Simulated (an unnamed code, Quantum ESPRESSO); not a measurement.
# AlN (P6_3mc): modes at Γ and the response to a field, part 3 of 4

Which modes does AlN (P6_3mc) have at the zone centre?

Quantum ESPRESSO 7.5; DFT PBE, scalar-relativistic, plane waves, GBRV ultrasoft pseudopotentials.

So far, highest optical zone-centre mode (no LO-TO term) (cm⁻¹): step 6 (modes with the sum rule) 706; step 7 (without ASR) 706. The relaxed cell has a = 3.132, c = 5.025 Å (conventional setting).

The database entry behind the starting cell differs from later determinations by our own check (inner coordinate u about 0.002 short), so it need not match the best structure at ambient conditions.

### 8. Sum rules set otherwise (asr crystal)

The rule can be imposed in more than one way; the choices should agree where the raw error is small.

dynmat.in

```
 &input
    fildyn='g.dyn',
    asr='crystal',
    fileig='dynmat.eig',
    lperm=.true.,
 /
```

Command:

```bash
$ dynmat.x -in dynmat.in > dynmat.out
```

The log of the run:

```text
[banner, memory and clock lines left out]
Program DYNMAT v.7.5

     Reading Dynamical Matrix from file g.dyn
     ...Force constants read
     ...epsilon and Z* read
     Acoustic Sum Rule: || Z*(ASR) - Z*(orig)|| =    3.103518E-03
     Acoustic Sum Rule: ||dyn(ASR) - dyn(orig)||=    7.249106E-04
     A direction for q was not specified:TO-LO splitting will be absent

     Polarizability (A^3 units)
     multiply by 0.457110 for Clausius-Mossotti correction
        11.856741   -0.000000    0.000000
        -0.000000   11.856741   -0.000000
         0.000000    0.000000   12.598008

     IR activities are in (D/A)^2/amu units

# mode   [cm-1]    [THz]      IR
    1     -0.00   -0.0000    0.0000
    2      0.00    0.0000    0.0000
    3      0.00    0.0000    0.0000
    4    235.83    7.0699    0.0000
    5    235.83    7.0699    0.0000
    6    535.93   16.0667    0.0000
    7    595.11   17.8411   36.2459
    8    636.02   19.0674    0.0000
    9    636.02   19.0674    0.0000
   10    648.62   19.4451   32.1573
   11    648.62   19.4451   32.1573
   12    705.57   21.1524    0.0000

Electronic dielectric permittivity tensor (relative, adimensional)
         4.490240   -0.000000    0.000000
        -0.000000    4.490240   -0.000000
         0.000000    0.000000    4.708445

 ... with zone-center polar mode contributions
         8.309124   -0.000000   -0.000000
        -0.000000    8.309124    0.000000
        -0.000000    0.000000    9.821620

[end of the log left out, with the tail of the file of modes that dynmat.x writes under the same name]
```

This step gave:

```yaml
mean_static_dielectric_constant: 8.813
```

Zone-centre frequencies as printed; negative means imaginary. Modes:

```tsv
mode	frequency (cm⁻¹)
1	0
2	0
3	0
4	235.8
5	235.8
6	535.9
7	595.1
8	636
9	636
10	648.6
11	648.6
12	705.6
```

Against the first rule no mode moves by more than 0.5 cm⁻¹.

### 9. The LO-TO splitting (1 0 0)

A longitudinal polar mode sets up a macroscopic field that stiffens it; the term hangs on the direction from which q goes to zero.

dynmat.in

```
 &input
    fildyn='g.dyn',
    asr='simple',
    fileig='dynmat.eig',
    q(1)=1.0,
    q(2)=0.0,
    q(3)=0.0,
 /
```

Command:

```bash
$ dynmat.x -in dynmat.in > dynmat.out
```

The log of the run:

```text
[banner, memory and clock lines left out]
Program DYNMAT v.7.5

     Reading Dynamical Matrix from file g.dyn
     ...Force constants read
     ...epsilon and Z* read

     Polarizability (A^3 units)
     multiply by 0.457110 for Clausius-Mossotti correction
        11.856741   -0.000000    0.000000
        -0.000000   11.856741   -0.000000
         0.000000    0.000000   12.598008

     IR activities are in (D/A)^2/amu units

# mode   [cm-1]    [THz]      IR
    1     -0.00   -0.0000    0.0000
    2      0.00    0.0000    0.0000
    3      0.00    0.0000    0.0000
    4    235.80    7.0693    0.0000
    5    235.80    7.0693    0.0000
    6    536.32   16.0785    0.0000
    7    595.52   17.8533   36.2459
    8    636.01   19.0672    0.0000
    9    636.01   19.0672    0.0000
   10    648.61   19.4448   32.1573
   11    705.89   21.1621    0.0000
   12    882.32   26.4514   32.1573

[end of the log left out, with the tail of the file of modes that dynmat.x writes under the same name]
```

Numbers from this step:

- highest mode moved by the LO-TO term: 882.3 cm⁻¹

Zone-centre frequencies as printed; negative means imaginary. Modes:

```tsv
mode	frequency (cm⁻¹)
1	0
2	0
3	0
4	235.8
5	235.8
6	536.3
7	595.5
8	636
9	636
10	648.6
11	705.9
12	882.3
```

The field moves one mode, from 649 to 882 cm⁻¹; the others stay.

### 10. Modes along a direction of q (0 0 1)

dynmat.in

```
 &input
    fildyn='g.dyn',
    asr='simple',
    fileig='dynmat.eig',
    q(1)=0.0,
    q(2)=0.0,
    q(3)=1.0,
 /
```

Command:

```bash
$ dynmat.x -in dynmat.in > dynmat.out
```

The log of the run:

```text
[banner, memory and clock lines left out]
Program DYNMAT v.7.5

     Reading Dynamical Matrix from file g.dyn
     ...Force constants read
     ...epsilon and Z* read

     Polarizability (A^3 units)
     multiply by 0.457110 for Clausius-Mossotti correction
        11.856741   -0.000000    0.000000
        -0.000000   11.856741   -0.000000
         0.000000    0.000000   12.598008

     IR activities are in (D/A)^2/amu units

# mode   [cm-1]    [THz]      IR
    1      0.00    0.0000    0.0000
    2      0.00    0.0000    0.0000
    3      0.00    0.0000    0.0000
    4    235.80    7.0693    0.0000
    5    235.80    7.0693    0.0000
    6    536.32   16.0785    0.0000
    7    636.01   19.0672    0.0000
    8    636.01   19.0672    0.0000
    9    648.61   19.4448   32.1573
   10    648.61   19.4448   32.1573
   11    705.89   21.1621    0.0000
   12    859.80   25.7760   36.2459

[end of the log left out, with the tail of the file of modes that dynmat.x writes under the same name]
```

Read from the output:

```yaml
highest_mode_moved_by_the_lo_to_term: 859.8 cm⁻¹
```

Zone-centre frequencies as printed; negative means imaginary. Modes:

```tsv
mode	frequency (cm⁻¹)
1	0
2	0
3	0
4	235.8
5	235.8
6	536.3
7	636
8	636
9	648.6
10	648.6
11	705.9
12	859.8
```

The field moves one mode, from 596 to 860 cm⁻¹; the others stay.

### 11. Modes along a direction of q (1 1 1)

dynmat.in

```
 &input
    fildyn='g.dyn',
    asr='simple',
    fileig='dynmat.eig',
    q(1)=1.0,
    q(2)=1.0,
    q(3)=1.0,
 /
```

Command:

```bash
$ dynmat.x -in dynmat.in > dynmat.out
```

The log of the run:

```text
[banners, grids, parts of the stress and lines that vanish by symmetry left out]
[banner, memory and clock lines left out]
Program DYNMAT v.7.5

     Reading Dynamical Matrix from file g.dyn
     ...Force constants read
     ...epsilon and Z* read

     Polarizability (A^3 units)
     multiply by 0.457110 for Clausius-Mossotti correction
        11.856741   -0.000000    0.000000
        -0.000000   11.856741   -0.000000
         0.000000    0.000000   12.598008

     IR activities are in (D/A)^2/amu units

# mode   [cm-1]    [THz]      IR
    1     -0.00   -0.0000    0.0000
    2      0.00    0.0000    0.0000
[...]
11    705.89   21.1621    0.0000
   12    875.50   26.2468   33.3199

[end of the log left out, with the tail of the file of modes that dynmat.x writes under the same name]
```

This step gave:

```yaml
highest_mode_moved_by_the_lo_to_term: 875.5 cm⁻¹
```

Zone-centre frequencies as printed; negative means imaginary. Modes:

```tsv
mode	frequency (cm⁻¹)
1	0
2	0
3	0
4	235.8
5	235.8
6	536.3
7	613.1
8	636
9	636
10	648.6
11	705.9
12	875.5
```

The field moves 2 modes; the highest of them now lies at 876 cm⁻¹, where the highest that moved away lay at 649.

[end of part 3 of 4]

[Host names and launcher messages were left out of these logs when they were recorded.]

[Logs are printed without paths, hosts, clocks, repeated set-up lines and the standing remarks that a program may print on its own settings, such as how far it seeks lower states.]

[Hosts, paths, dates, database ids (printed as entryN), source tags and the programs' standing remarks are cut or masked in the printed files.]
